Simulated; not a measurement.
**InP under uniaxial strain along [110]**

How do the gap, the valleys and the masses of InP change under stress along [110]? The cell was relaxed beforehand at this level; its volume lies 2.3 % over that of the starting entry.

Main program and level: unnamed code; DFT r2SCAN, spin-orbit coupling, plane waves, PAW; PAW set soft_1.

The database entry behind the starting cell differs from later determinations by our own check (0.1 to 0.3 % short, probably kX units), so it need not match the best structure at ambient conditions.

**1. The structure**

Symmetry: F-43m, No. 216, cubic system. Conventional cell: a = 5.906 Å, b = 5.906 Å, c = 5.906 Å, α = 90.00°, β = 90.00°, γ = 90.00°. In has 4 P at 2.56 Å nearest. Nearest to P lie 4 In at 2.56 Å. Farther neighbours are not listed.

**2. Tight relaxation**

The runs that follow take small differences, which need a base closer to rest than an ordinary relaxation gives.

Contents of input.yaml:

```yaml
crystal:
  lattice:
    - [0.0, 2.9529188132, 2.9529188132]
    - [2.9529188132, 0.0, 2.9529188132]
    - [2.9529188132, 2.9529188132, 0.0]
  atoms:
    - { symbol: In, position: [0.0, 0.0, 0.0] }
    - { symbol: P, position: [0.75, 0.75, 0.75] }
kpoints:
  mp_grid: { grid: [6, 6, 6] }
hamiltonian:
  xc: r2scan
  pseudopotentials: { kind: paw_fr, paw: { folder: soft_1 } }
scf:
  occupations: { method: fixed }
output:
  forces: true
  stress: true
  eigenvalues: true
magnetization:
  noncollinear: true
  spin_orbit: true
relax:
  adjacent_minimum: "off"
  f_tol: 0.001
  max_steps: 60
  cell: { stress_tol: 0.01 }
```

On the command line:

```sh
> dft run input.yaml --threads 4 --pin off --max-ram 9216MiB --backend cpu --events-out ev --progress --plain --runs-dir out
```

Numbers of over 12 decimals in the logs are rounded to 6 here.

Log:

```text
Engine: dft, x86_64-unknown-linux-gnu
Pseudopotentials: kind: paw_fr
Pseudopotential: In, paw, valence charge 13, recommended cutoff 500 eV (meta_gga), soft_1/In.paw
Pseudopotential: P, paw, valence charge 5, recommended cutoff 500 eV (meta_gga), soft_1/P.paw
Functional definition: r2SCAN
  parameter k0 = 0.174
  parameter k1 = 0.065
  parameter a1 = 4.9479
[...]
--- Relaxed structure (2 steps of the walk, 2 accepted, 1 SCFs on fresh bases) ---
  F+E_penalty+E_count = -6361.92528883 eV   max|allowed force component| = 9.252e-17 eV/Å   (the final SCF, on the basis selected at the relaxed cell)
  cell:  # Å, volume = 51.4865 Å³
    - [0, 2.952712, 2.952712]
    - [2.952712, 0, 2.952712]
    - [2.952712, 2.952712, 0]
  atoms:
    - { symbol: In, position: [0, 0, 0] }
    - { symbol: P, position: [0.75, 0.75, 0.75] }
[key lines of the parts left out:]
SCF converged after 5 iterations
Magnetization: |M| = 0.0000 μB,  M = (+0.0000, +0.0000, +0.0000) μB
Free energy (F): -6361.925289 eV
Fermi energy:    6.599194 eV
P = ⅓ Tr σ = 0.0028 GPa (0.028 kbar)
```

Run time: 32 s. Hardware: 4 threads of Intel Xeon at 2.50GHz (Skylake/Cascade Lake), shared host; peak memory 0.63 GiB; 85 s of CPU time.

Little changed from the start: no atom moved by 0.005 Å and no cell edge by 0.1 %.

Numbers from this step:

| Property | Result |
| --- | --- |
| free energy | -6361.9253 eV |
| pressure | 0.002807 GPa |
| energy per atom | -3180.9626 eV |
| volume per atom | 25.74 Å³/atom |
| VBM k | 0, 0, 0 |
| CBM k | 0, 0, 0 |
| gap on the ground-state mesh | 1.001 eV |
| direct gap on the ground-state mesh | 1.001 eV |

**3. Cell, strain +0 %**

A self-consistent run at this geometry gives its density, potential and energy.

The unstrained member of the series.

input.yaml, the sections that differ from step 2:

```yaml
crystal:
  lattice:
    - [0.0, 2.9527121597, 2.9527121597]
    - [2.9527121597, 0.0, 2.9527121597]
    - [2.9527121597, 2.9527121597, 0.0]
  atoms:
    - { symbol: In, position: [0.0, 0.0, 0.0] }
    - { symbol: P, position: [0.75, 0.75, 0.75] }
scf:
  occupations: { method: gaussian, width: 0.02 }
# kpoints, hamiltonian, output, magnetization: as in step 2
# relax: removed
```

Log:

```text
[...]
Crystal: 2 atoms, lattice volume = 51.486 Å³
Basis set: ecut = 500 eV, 1291 PW (Γ), exchange–correlation on 128×128×128 points (64 copies of the dense FFT grid, shifted against one another)
Bands: 26, of which v1, the nominal top of the filled ones, is band 18 counted from 1 (17 counted from 0)
[...]
k-point 0: bands = [... 14 lower, 6.5992, 6.5992, 6.5992, 6.5992, 7.5999, 7.5999, 10.6872, 10.6872, ... 4 higher]
  k-point 1: bands = [... 14 lower, 6.2255, 6.2255, 6.2982, 6.3109, 8.6639, 8.6639, 11.1936, 11.1936, ... 4 higher]
  k-point 2: bands = [... 14 lower, 5.7391, 5.7391, 5.8332, 5.8443, 8.5249, 8.5249, 11.6633, 11.6633, ... 4 higher]
  k-point 15: bands = [... 14 lower, 3.6741, 3.7485, 3.8039, 3.8483, 10.1021, 10.1601, 10.4784, 10.4895, ... 4 higher]
[key lines of the parts left out:]
SCF converged after 7 iterations
Magnetization: |M| = 0.0000 μB,  M = (+0.0000, +0.0000, +0.0000) μB
Free energy (F): -6361.925289 eV
Fermi energy:    7.099686 eV
P = ⅓ Tr σ = 0.0028 GPa (0.028 kbar)
```

Wall time 11 s (4 threads); peak memory 0.61 GiB; 26 s of CPU time.

The pressure is 0.00 GPa.

The run ends at a pressure of 0.00 GPa.

**4. Band edges, strain +0 %**

The curvature is taken from levels at small steps around each extremum, in 13 directions and at two step lengths.

input.yaml, the sections that differ from step 3:

```yaml
scf:
  occupations: { method: gaussian, width: 0.01 }
  n_extra_bands: 16
output:
  eigenvalues: true
  eigenstates:
    kpoints:
      - [0.0, 0.0, 0.0]
      - [0.0, 0.00375951, 0.00375951]
      - [0.00375951, 0.0, 0.00375951]
      - [0.00375951, 0.00375951, 0.0]
      - [0.002658375, 0.002658375, 0.00531675]
      - [-0.002658375, 0.002658375, 0.0]
      - [0.002658375, 0.00531675, 0.002658375]
      - [-0.002658375, 0.0, 0.002658375]
      [... 151 more points cut here ...]
checkpoint:
  read: start.run
  write: ck
  compress: false
  write_wavefunctions: false
  write_every: 100000
# crystal, kpoints, hamiltonian, magnetization: as in step 3
```

Log:

```text
[...]
Crystal: 2 atoms, lattice volume = 51.486 Å³
Basis set: ecut = 500 eV, 1291 PW (Γ), exchange–correlation on 128×128×128 points (64 copies of the dense FFT grid, shifted against one another)
Bands: 34, of which v1, the nominal top of the filled ones, is band 18 counted from 1 (17 counted from 0)
Symmetry: 24 space group operations + 24 with time reversal
[...]
k-point 0: bands = [... 14 lower, 6.5992, 6.5992, 6.5992, 6.5992, 7.6000, 7.6000, 10.6872, 10.6872, ... 12 higher]
  k-point 1: bands = [... 14 lower, 6.2255, 6.2255, 6.2982, 6.3109, 8.6639, 8.6639, 11.1936, 11.1936, ... 12 higher]
  k-point 2: bands = [... 14 lower, 5.7391, 5.7391, 5.8332, 5.8443, 8.5249, 8.5249, 11.6633, 11.6633, ... 12 higher]
  k-point 15: bands = [... 14 lower, 3.6741, 3.7485, 3.8040, 3.8483, 10.1021, 10.1601, 10.4784, 10.4896, ... 12 higher]
[key lines of the parts left out:]
SCF converged after 2 iterations
Magnetization: |M| = 0.0000 μB,  M = (+0.0000, +0.0000, +0.0000) μB
Free energy (F): -6361.925289 eV
Fermi energy:    7.099601 eV
```

The job ended after 42 s (4 threads; peak memory 0.73 GiB).

Principal masses from central differences at 0.008 and 0.03 1/Å; none where several bands meet, where no mass tensor could be fitted or where the gap at the point is too small for a parabola. Band extrema:

| band | point | k1 | k2 | k3 | valleys in the zone | degeneracy | E - E_VBM (eV) | direct gap there (eV) | m1 (m_e) | m2 (m_e) | m3 (m_e) | DOS mass of one valley (m_e) | conductivity mass (m_e) | non-parabolicity (1/eV) |
| --- | --- | --- | --- | --- | --- | --- | --- | --- | --- | --- | --- | --- | --- | --- |
| conduction | Γ | 0 | 0 | 0 | 1 | 2 | 1.001 | 1.001 | 0.0734 | 0.0734 | 0.0734 | 0.0734 | 0.0734 | 1.1 |
| conduction | L | 0 | 0 | -0.5 | 4 | 2 | 1.766 | 2.721 | 0.145 | 0.145 | 2.07 | 0.352 | 0.21 | - |
| valence | Γ | 0 | 0 | 0 | 1 | 4 | 0 | 1.001 | - | - | - | - | - | - |

The gap is 1.001 eV.

**5. Cell, strain -0.5 %**

The strain along the axis is imposed. The two axes across it are adjusted in a few runs until their stresses vanish, with the ions relaxed where symmetry leaves them free; the last run is shown.

The cell differs from the one that the last finished run ended in (c 4.176 → 4.155 Å).

input.yaml, the sections that differ from step 4:

```yaml
crystal:
  lattice:
    - [-0.0075370217, 2.9454856207, 2.9606814424]
    - [2.9454856207, -0.0075370217, 2.9606814424]
    - [2.9379485989, 2.9379485989, 0.0]
  atoms:
    - { symbol: In, position: [0.0, 0.0, 0.0] }
    - { symbol: P, position: [0.75, 0.75, 0.75] }
scf:
  occupations: { method: gaussian, width: 0.02 }
output:
  forces: true
  stress: true
  eigenvalues: true
relax:
  adjacent_minimum: "off"
  f_tol: 0.001
  max_steps: 60
# kpoints, hamiltonian, magnetization: as in step 4
# checkpoint: removed
```

Log:

```text
[...]
k-point 45: bands = [... 14 lower, 4.2171, 4.2171, 4.3251, 4.3251, 8.6473, 8.6473, 9.1695, 9.1695, ... 4 higher]
--- Relaxed structure (3 steps of the walk, 3 accepted, 0 SCFs on fresh bases) ---
  F+E_penalty+E_count = -6361.92490974 eV   max|allowed force component| = 6.868e-5 eV/Å
  atoms:
    - { symbol: In, position: [0.000420956, 0.000420956, -0.000420956] }
    - { symbol: P, position: [0.749579, 0.749579, 0.750421] }
[key lines of the parts left out:]
SCF converged after 2 iterations
Magnetization: |M| = 0.0000 μB,  M = (+0.0000, +0.0000, +0.0000) μB
Free energy (F): -6361.924910 eV
Fermi energy:    7.141195 eV
P = ⅓ Tr σ = 0.1546 GPa (1.546 kbar)
```

Wall time 72 s (4 threads); peak memory 0.73 GiB; 3.3 min of CPU time.

Hardly anything moved in the relaxation; the energy changed by under 0.2 meV an atom.

With a free strain of +0.01 % and +0.27 %, built into this cell, the stress on the free axes is gone.

**6. Band edges, strain -0.5 %**

Contents of input.yaml:

```yaml
crystal:
  lattice:
    - [-0.0075370217, 2.9454856207, 2.9606814424]
    - [2.9454856207, -0.0075370217, 2.9606814424]
    - [2.9379485989, 2.9379485989, 0.0]
  atoms:
    - { symbol: In, position: [0.0004209556, 0.0004209556, -0.0004209556] }
    - { symbol: P, position: [0.7495790444, 0.7495790444, 0.7504209556] }
kpoints:
  mp_grid: { grid: [6, 6, 6] }
hamiltonian:
  xc: r2scan
  pseudopotentials: { kind: paw_fr, paw: { folder: soft_1 } }
scf:
  occupations: { method: gaussian, width: 0.01 }
  n_extra_bands: 16
output:
  eigenvalues: true
  eigenstates:
    kpoints:
      - [0.0, 0.0, 0.0]
      - [-9.596e-06, 0.003750309, 0.003740712]
      - [0.003750309, -9.596e-06, 0.003740712]
      - [0.003769657, 0.003769657, 0.0]
      - [0.002645083, 0.002645083, 0.005290166]
      - [-0.002658654, 0.002658654, 0.0]
      - [0.002658764, 0.005317419, 0.002645083]
      - [-0.002672336, -1.3681e-05, 0.002645083]
      [... 98 more points cut here ...]
magnetization:
  noncollinear: true
  spin_orbit: true
checkpoint:
  read: start.run
  write: ck
  compress: false
  write_wavefunctions: false
  write_every: 100000
```

Log:

```text
[...]
Crystal: 2 atoms, lattice volume = 51.373 Å³
Basis set: ecut = 500 eV, 1315 PW (Γ), exchange–correlation on 128×128×128 points (64 copies of the dense FFT grid, shifted against one another)
Bands: 34, of which v1, the nominal top of the filled ones, is band 18 counted from 1 (17 counted from 0)
Symmetry: 4 space group operations + 4 with time reversal
[...]
k-point 0: bands = [... 14 lower, 6.6143, 6.6143, 6.6425, 6.6425, 7.6399, 7.6399, 10.7140, 10.7140, ... 12 higher]
  k-point 1: bands = [... 14 lower, 6.2445, 6.2449, 6.3174, 6.3303, 8.6879, 8.6881, 11.2045, 11.2392, ... 12 higher]
  k-point 2: bands = [... 14 lower, 5.7542, 5.7544, 5.8493, 5.8605, 8.5382, 8.5384, 11.6794, 11.6842, ... 12 higher]
  k-point 45: bands = [... 14 lower, 4.2171, 4.2171, 4.3251, 4.3251, 8.6473, 8.6473, 9.1695, 9.1695, ... 12 higher]
[key lines of the parts left out:]
SCF converged after 2 iterations
Magnetization: |M| = 0.0000 μB,  M = (+0.0000, +0.0000, +0.0000) μB
Free energy (F): -6361.924910 eV
Fermi energy:    7.141193 eV
```

Run time: 45 s. Hardware: 4 threads; peak memory 0.74 GiB; 2.5 min of CPU time.

Principal masses from central differences at 0.008 and 0.03 1/Å; none where several bands meet, where no mass tensor could be fitted or where the gap at the point is too small for a parabola; none for the valence maximum, since another band lies close below it and the curvature changes within a few kT or between the two step lengths. Band extrema:

| band | point | k1 | k2 | k3 | valleys in the zone | degeneracy | E - E_VBM (eV) | direct gap there (eV) | m1 (m_e) | m2 (m_e) | m3 (m_e) | DOS mass of one valley (m_e) | conductivity mass (m_e) | non-parabolicity (1/eV) |
| --- | --- | --- | --- | --- | --- | --- | --- | --- | --- | --- | --- | --- | --- | --- |
| conduction | Γ | 0 | 0 | 0 | 1 | 2 | 0.9974 | 0.9974 | 0.0732 | 0.0744 | 0.0748 | 0.0741 | 0.0741 | 1.1 |
| valence | Γ | 0 | 0 | 0 | 1 | 2 | 0 | 0.9974 | - | - | - | - | - | - |

The gap is 0.997 eV, -3 meV against the first member of the series.

**7. Cell, strain +0.5 %**

The cell differs from the one that the last finished run ended in (c 4.155 → 4.197 Å, α 60.2 → 59.8°, β 60.2 → 59.8°; other edges change by under 0.2 %).

input.yaml, the sections that differ from step 6:

```yaml
crystal:
  lattice:
    - [0.0075370217, 2.9599386988, 2.9447428771]
    - [2.9599386988, 0.0075370217, 2.9447428771]
    - [2.9674757205, 2.9674757205, 0.0]
  atoms:
    - { symbol: In, position: [0.0, 0.0, 0.0] }
    - { symbol: P, position: [0.75, 0.75, 0.75] }
scf:
  occupations: { method: gaussian, width: 0.02 }
output:
  forces: true
  stress: true
  eigenvalues: true
relax:
  adjacent_minimum: "off"
  f_tol: 0.001
  max_steps: 60
# kpoints, hamiltonian, magnetization: as in step 6
# checkpoint: removed
```

Log:

```text
[...]
Crystal: 2 atoms, lattice volume = 51.599 Å³
Basis set: ecut = 500 eV, 1331 PW (Γ), exchange–correlation on 128×128×128 points (64 copies of the dense FFT grid, shifted against one another)
Bands: 26, of which v1, the nominal top of the filled ones, is band 18 counted from 1 (17 counted from 0)
[...]
k-point 45: bands = [... 14 lower, 4.1383, 4.1383, 4.2457, 4.2457, 8.5605, 8.5605, 9.0496, 9.0496, ... 4 higher]
--- Relaxed structure (3 steps of the walk, 3 accepted, 0 SCFs on fresh bases) ---
  F+E_penalty+E_count = -6361.92491997 eV   max|allowed force component| = 6.789e-5 eV/Å
  atoms:
    - { symbol: In, position: [-0.000417945, -0.000417945, 0.000417945] }
    - { symbol: P, position: [0.750418, 0.750418, 0.749582] }
[key lines of the parts left out:]
SCF converged after 2 iterations
Magnetization: |M| = 0.0000 μB,  M = (+0.0000, +0.0000, +0.0000) μB
Free energy (F): -6361.924920 eV
Fermi energy:    7.072019 eV
P = ⅓ Tr σ = -0.1469 GPa (-1.469 kbar)
```

Run time: 64 s. Hardware: 4 threads; peak memory 0.73 GiB; 3.1 min of CPU time.

No atom moved by 0.005 Å in the relaxation.

With a free strain of -0.01 % and -0.27 %, built into this cell, the stress on the free axes is gone.

**8. Band edges, strain +0.5 %**

Contents of input.yaml:

```yaml
crystal:
  lattice:
    - [0.0075370217, 2.9599386988, 2.9447428771]
    - [2.9599386988, 0.0075370217, 2.9447428771]
    - [2.9674757205, 2.9674757205, 0.0]
  atoms:
    - { symbol: In, position: [-0.000417945, -0.000417945, 0.000417945] }
    - { symbol: P, position: [0.750417945, 0.750417945, 0.749582055] }
kpoints:
  mp_grid: { grid: [6, 6, 6] }
hamiltonian:
  xc: r2scan
  pseudopotentials: { kind: paw_fr, paw: { folder: soft_1 } }
scf:
  occupations: { method: gaussian, width: 0.01 }
  n_extra_bands: 16
output:
  eigenvalues: true
  eigenstates:
    kpoints:
      - [0.0, 0.0, 0.0]
      - [9.596e-06, 0.003768711, 0.003778307]
      - [0.003768711, 9.596e-06, 0.003778307]
      - [0.003749363, 0.003749363, 0.0]
      - [0.002671667, 0.002671667, 0.005343334]
      - [-0.002658095, 0.002658095, 0.0]
      - [0.002657986, 0.005316081, 0.002671667]
      - [-0.002644414, 1.3681e-05, 0.002671667]
      [... 98 more points cut here ...]
magnetization:
  noncollinear: true
  spin_orbit: true
checkpoint:
  read: start.run
  write: ck
  compress: false
  write_wavefunctions: false
  write_every: 100000
```

Log:

```text
[...]
Crystal: 2 atoms, lattice volume = 51.599 Å³
Basis set: ecut = 500 eV, 1331 PW (Γ), exchange–correlation on 128×128×128 points (64 copies of the dense FFT grid, shifted against one another)
Bands: 34, of which v1, the nominal top of the filled ones, is band 18 counted from 1 (17 counted from 0)
Symmetry: 4 space group operations + 4 with time reversal
[...]
k-point 0: bands = [... 14 lower, 6.5631, 6.5631, 6.5845, 6.5845, 7.5595, 7.5595, 10.6595, 10.6595, ... 12 higher]
  k-point 1: bands = [... 14 lower, 6.2067, 6.2070, 6.2795, 6.2921, 8.6395, 8.6398, 11.1438, 11.1826, ... 12 higher]
  k-point 2: bands = [... 14 lower, 5.7238, 5.7239, 5.8186, 5.8295, 8.5117, 8.5119, 11.6415, 11.6461, ... 12 higher]
  k-point 45: bands = [... 14 lower, 4.1383, 4.1383, 4.2457, 4.2457, 8.5605, 8.5605, 9.0496, 9.0496, ... 12 higher]
[key lines of the parts left out:]
SCF converged after 2 iterations
Magnetization: |M| = 0.0000 μB,  M = (+0.0000, +0.0000, +0.0000) μB
Free energy (F): -6361.924920 eV
Fermi energy:    7.072017 eV
```

It took 38 s on 4 threads; peak memory 0.74 GiB.

Principal masses from central differences at 0.008 and 0.03 1/Å; none where several bands meet, where no mass tensor could be fitted or where the gap at the point is too small for a parabola; none for the valence maximum, since another band lies close below it and the curvature changes within a few kT or between the two step lengths. Band extrema:

| band | point | k1 | k2 | k3 | valleys in the zone | degeneracy | E - E_VBM (eV) | direct gap there (eV) | m1 (m_e) | m2 (m_e) | m3 (m_e) | DOS mass of one valley (m_e) | conductivity mass (m_e) | non-parabolicity (1/eV) |
| --- | --- | --- | --- | --- | --- | --- | --- | --- | --- | --- | --- | --- | --- | --- |
| conduction | Γ | 0 | 0 | 0 | 1 | 2 | 0.9749 | 0.9749 | 0.0719 | 0.0723 | 0.0734 | 0.0725 | 0.0725 | 1.1 |
| valence | Γ | 0 | 0 | 0 | 1 | 2 | 0 | 0.9749 | - | - | - | - | - | - |

The gap is 0.975 eV, -26 meV against the first member of the series.

**9. Cell, strain -1 %**

The cell differs from the one that the last finished run ended in (c 4.197 → 4.134 Å, α 59.8 → 60.3°, β 59.8 → 60.3°; other edges change by under 0.2 %).

input.yaml, the sections that differ from step 8:

```yaml
crystal:
  lattice:
    - [-0.0150740435, 2.9382590816, 2.9686507251]
    - [2.9382590816, -0.0150740435, 2.9686507251]
    - [2.9231850381, 2.9231850381, 0.0]
  atoms:
    - { symbol: In, position: [0.0, 0.0, 0.0] }
    - { symbol: P, position: [0.75, 0.75, 0.75] }
scf:
  occupations: { method: gaussian, width: 0.02 }
output:
  forces: true
  stress: true
  eigenvalues: true
relax:
  adjacent_minimum: "off"
  f_tol: 0.001
  max_steps: 60
# kpoints, hamiltonian, magnetization: as in step 8
# checkpoint: removed
```

Log:

```text
[...]
Crystal: 2 atoms, lattice volume = 51.258 Å³
Basis set: ecut = 500 eV, 1307 PW (Γ), exchange–correlation on 128×128×128 points (64 copies of the dense FFT grid, shifted against one another)
Bands: 26, of which v1, the nominal top of the filled ones, is band 18 counted from 1 (17 counted from 0)
[...]
k-point 45: bands = [... 14 lower, 4.2402, 4.2402, 4.3839, 4.3839, 8.6821, 8.6821, 9.2406, 9.2406, ... 4 higher]
--- Relaxed structure (4 steps of the walk, 4 accepted, 0 SCFs on fresh bases) ---
  F+E_penalty+E_count = -6361.92376699 eV   max|allowed force component| = 1.398e-4 eV/Å
  atoms:
    - { symbol: In, position: [0.000844765, 0.000844765, -0.000844765] }
    - { symbol: P, position: [0.749155, 0.749155, 0.750845] }
[key lines of the parts left out:]
SCF converged after 2 iterations
Magnetization: |M| = 0.0000 μB,  M = (+0.0000, +0.0000, +0.0000) μB
Free energy (F): -6361.923767 eV
Fermi energy:    7.185135 eV
P = ⅓ Tr σ = 0.3084 GPa (3.084 kbar)
```

Run time: 65 s. Hardware: 4 threads; peak memory 0.73 GiB; 3.7 min of CPU time.

Relaxation path:

| step | energy less that of the first step (eV) | largest force component (eV/Å) |
| --- | --- | --- |
| 1 | 0.0000 | 0.0805 |
| 2 | -0.0004 | 0.0063 |
| 3 | -0.0004 | 0.0001 |
| 4 | -0.0004 | 0.0001 |

Forces are held to the 4 operations that the run works with; a distortion that breaks them can't arise in this run.

Final coordinates:

```xyz
2
Lattice="-0.0151 2.9383 2.9687 2.9383 -0.0151 2.9687 2.9232 2.9232 0.0000" Properties=species:S:1:pos:R:3 pbc="T T T"
In    0.0000    0.0000    0.0050
P     4.3848    4.3848    4.4480
```

With a free strain of +0.02 % and +0.54 %, built into this cell, the stress on the free axes is gone.

[end of part 1 of 3]

[Launcher and loader lines and one remark on files are left out of these logs.]

[Logs are printed without paths, hosts, clocks, repeated set-up lines and the standing remarks that a program may print on its own settings, such as how far it seeks lower states.]

[Hosts, paths, dates, database ids (printed as entryN), source tags and the programs' standing remarks are cut or masked in the printed files.]
